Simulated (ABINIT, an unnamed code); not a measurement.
# Excitons of LiBr (Fm-3m): kernels and approximations, part 3 of 3

Aim: the absorption spectrum of LiBr (Fm-3m) with electron-hole interaction, and what each part of the kernel does.

ABINIT 10.8.3.22 (patched build) and the unnamed code; PBE and many-body steps on it, plane waves. Known limits of the many-body steps: not at the basis limit; no spin-orbit coupling; coarse k mesh; bindings not settled in the k mesh.

So far. Step 13 (Empty states on the mesh, 8×8×8 mesh, 19 bands): On this mesh the gap is 4.986 eV.

## Step 15: Window without empty bands

Level of this step: Bethe-Salpeter equation on PBE with a scissors shift, plane waves, norm-conserving pseudopotentials (ABINIT).

Contents of run.abi:

```
acell 3*1.0 Angstrom
rprim 
  0.000000000000 2.750650000000 2.750650000000
  2.750650000000 0.000000000000 2.750650000000
  2.750650000000 2.750650000000 0.000000000000
ntypat 2
znucl 3 35
natom 2
typat 1 2
xred 
  0.000000000000 0.000000000000 0.000000000000
  0.500000000000 0.500000000000 0.500000000000
pp_dirpath "pseudos"
pseudos "Li.upf, Br.upf"
ecut 33
ngkpt 4 4 4
nshiftk 1
shiftk 0 0 0
kptopt 1
chksymbreak 0
istwfk *1
occopt 1
irdwfk 1
optdriver 99
bs_calctype 1
mbpt_sciss 1.958 eV
bs_loband 3
nband 5
bs_exchange_term 1
bs_coulomb_term 11
bs_coupling 0
bs_algorithm 1
bs_freq_mesh 0 10 0.1 eV
zcut 0.15 eV
ecuteps 4
ecutwfn 16.5
inclvkb 2
irdscr 1
indata_prefix "in"
outdata_prefix "out"
tmpdata_prefix "tmp"
```

On the command line:

```console
$ abinit run.abi > log
```

Numbers of over 12 decimals in the logs are rounded to 6 here.

What it wrote:

```text
.Version 10.8.3.22 of ABINIT. v10.8.2 released Aug 2026.

 Symmetries : space group Fm -3 m (#225); Bravais cF (face-center cubic)
================================================================================
 Values of the parameters that define the memory need of the present run
     intxc =       0    ionmov =       0      iscf =       7    lmnmax =       6
     lnmax =       6     mgfft =      30  mpssoang =       3    mqgrid =    3001
     natom =       2  nloc_mem =       1    nspden =       1   nspinor =       1
    nsppol =       1      nsym =      48    n1xccc =    2501    ntypat =       2
    occopt =       1   xclevel =       2
-    mband =           5        mffmem =           1         mkmem =           8
       mpw =         934          nfft =       27000          nkpt =           8
================================================================================
  Rough estimation (10% accuracy) of disk space for files :
================================================================================

--------------------------------------------------------------------------------
------------- Echo of variables that govern the present computation ------------
--------------------------------------------------------------------------------
 -outvars: echo values of preprocessed input variables --------
            acell      1.8897261259E+00  1.8897261259E+00  1.8897261259E+00 Bohr

     bs_algorithm           1
     bs_freq_mesh      0.00000000E+00  3.67493222E-01  3.67493222E-03 Hartree
        bs_loband           3
      chksymbreak           0
             ecut      1.65000000E+01 Hartree
          ecuteps      4.00000000E+00 Hartree
          ecutwfn      1.65000000E+01 Hartree
-          fftalg         112
           irdscr           1
[...]
--- Pseudopotential description ------------------------------------------------
- Li Generated using ONCVPSP code by D. R. Hamann
-  3.00000   3.00000  171031                  znucl, zion, pspdat
12 -101130 1 -1 1944                          pspcod,pspxc,lmax,lloc,mmax
     nproj     2     2     0
  pspatm : epsatm=    2.74360059
         --- l  ekb(1:nproj) -->
[...]
pspatm: atomic psp has been read  and splines computed

- Br Generated using ONCVPSP code by D. R. Hamann
- 35.00000   7.00000  171031                  znucl, zion, pspdat
12 -101130 2 -1 1098                          pspcod,pspxc,lmax,lloc,mmax
     nproj     2     2     2
  pspatm : epsatm=   11.64859065
         --- l  ekb(1:nproj) -->
[...]
1    5.292495    0.880691
             2    2.589748    0.385882
 pspatm: atomic psp has been read  and splines computed

   1.43921912E+02                                ecore*ucvol(ha*bohr**3)
--------------------------------------------------------------------------------

 ==== K-mesh for the wavefunctions ====
 Number of points in the irreducible wedge :     8
 Reduced coordinates and weights :

     1)     0.00000000E+00  0.00000000E+00  0.00000000E+00       0.01563
     2)     2.50000000E-01  0.00000000E+00  0.00000000E+00       0.12500
     3)     5.00000000E-01  0.00000000E+00  0.00000000E+00       0.06250
[...]
Together with 48 symmetry operations and time-reversal symmetry
 yields    64 points in the full Brillouin Zone.

 ==== Q-mesh for the screening function ====
 Number of points in the irreducible wedge :     8
 Reduced coordinates and weights :

[...]
7)     5.00000000E-01  5.00000000E-01  0.00000000E+00       0.04688
     8)    -2.50000000E-01  5.00000000E-01  2.50000000E-01       0.09375

 Together with 48 symmetry operations and time-reversal symmetry
 yields    64 points in the full Brillouin Zone.

--- !ERROR
message: |
    BSp%nbnds cannot be smaller than homo
    while BSp%nbnds = 5 and Dtset%nelect =    10.00

--- from the log ---
BSp%nbnds cannot be smaller than homo
    while BSp%nbnds = 5 and Dtset%nelect =    10.00
```

The run stopped with an error.

The program's words: BSp%nbnds cannot be smaller than homo while BSp%nbnds = 5 and Dtset%nelect =    10.00

The fault put into this input: window without empty bands.

## Step 16: The runs together

```csv
run,mesh,transitions,broadening (eV),direct gap (eV),lowest state (eV),binding (eV),mesh cell's term (eV),tallest peak (eV),height
excitons,4×4×4,768,0.15,6.896,5.951,0.945,0.889,6.80,13.8
triplet (no exchange term),4×4×4,384,0.15,6.896,5.920,0.976,0.889,-,-
beyond Tamm-Dancoff,4×4×4,384,0.15,6.896,5.960,0.936,0.889,6.80,13.0
RPA with local fields (no direct term),4×4×4,768,0.15,6.896,-,-,-,9.60,10.4
model screening,4×4×4,768,0.15,6.896,-,-,0.862,6.90,13.8
"denser, shifted k mesh (6×6×6)",6×6×6,2592,0.15,6.983,-,-,0.575,6.90,9.76
"denser, shifted k mesh (8×8×8)",8×8×8,6144,0.15,6.945,-,-,0.431,7.30,8.96
```

## Step 17: Summary of results

```json
{"excitons": "lowest state 5.951 eV (not settled in the k mesh)", "triplet (no exchange term)": "lowest state 5.920 eV (not settled in the k mesh)", "beyond Tamm-Dancoff": "lowest state 5.960 eV (not settled in the k mesh)", "RPA with local fields (no direct term)": "tallest peak 9.6 eV", "model screening": "tallest peak 6.9 eV", "denser, shifted k mesh (6×6×6)": "tallest peak 6.9 eV", "denser, shifted k mesh (8×8×8)": "tallest peak 7.3 eV"}
```

**Reading.** On the 4×4×4 mesh the lowest exciton lies at 5.951 eV, 0.945 eV below the direct gap; one cell of the mesh carries a screened Coulomb term of 0.89 eV, so this binding is not shown settled. Triplet (no exchange term), against «excitons (4×4×4)»: the lowest state moves by −0.031 eV (keys changed: nband, bs_exchange_term and bs_freq_mesh). Triplets are dark. Beyond Tamm-Dancoff, against «excitons (4×4×4)»: the lowest state moves by +0.009 eV (keys changed: nband, bs_coupling and bs_freq_mesh). RPA with local fields (no direct term), against «excitons (4×4×4)»: the tallest peak goes from 6.80 eV to 9.60 eV (keys changed: bs_coulomb_term, bs_algorithm, bs_haydock_niter and bs_haydock_tol). Model screening, against «excitons (4×4×4)»: the tallest peak goes from 6.80 eV to 6.90 eV (keys changed: bs_coulomb_term, bs_algorithm, irdscr, mdf_epsinf, irdden, bs_haydock_niter and bs_haydock_tol). Denser, shifted k mesh (6×6×6), against «model screening (4×4×4)»: the tallest peak stays (keys changed: ngkpt, shiftk, kptopt and ecuteps). Denser, shifted k mesh (8×8×8), against «denser, shifted k mesh (6×6×6)»: the tallest peak goes from 6.90 eV to 7.30 eV (keys changed: ngkpt). For «beyond Tamm-Dancoff» the program prints the energy to 0.01 eV alone, so further digits and smaller shifts mean nothing. A rigid shift treats all transitions alike. In the G0W0 table the openings from the upper filled bands to the empty bands at the same k run from +1.96 to +2.17 eV (median +2.17), where the shift is +1.96 eV, so peaks stand off by such differences. Lines within a few meV of each other can be one level split by numerical noise, or distinct levels. Screening is static and electronic alone, and only transitions inside the band window count. The 4×4×4 mesh is coarse for this cell, which bears on the long-range parts of exchange and screening. The many-body steps are scalar-relativistic: spin-orbit coupling is not in them.

[Paths, hosts, dates, memory and timing lines, banners, echoed tables and standing remarks are left out of the program output.]

[Logs are printed without paths, hosts, clocks, repeated set-up lines and the standing remarks that a program may print on its own settings, such as how far it seeks lower states.]

[Runs of the session that timed out or met a known fault of the program may be left out.]

[Hosts, paths, dates, database ids (printed as entryN), source tags and the programs' standing remarks are cut or masked in the printed files.]

[G0W0 gaps are taken among the corrected bands and points alone; a level outside them can change the order at an edge.]

[Where the unnamed code stands beside ABINIT at settings called matched, ABINIT's density can come from a denser mesh and the files from another edition; pairs whose starting gaps differed by over 0.03 eV were left out, so agreement reads better than it is.]
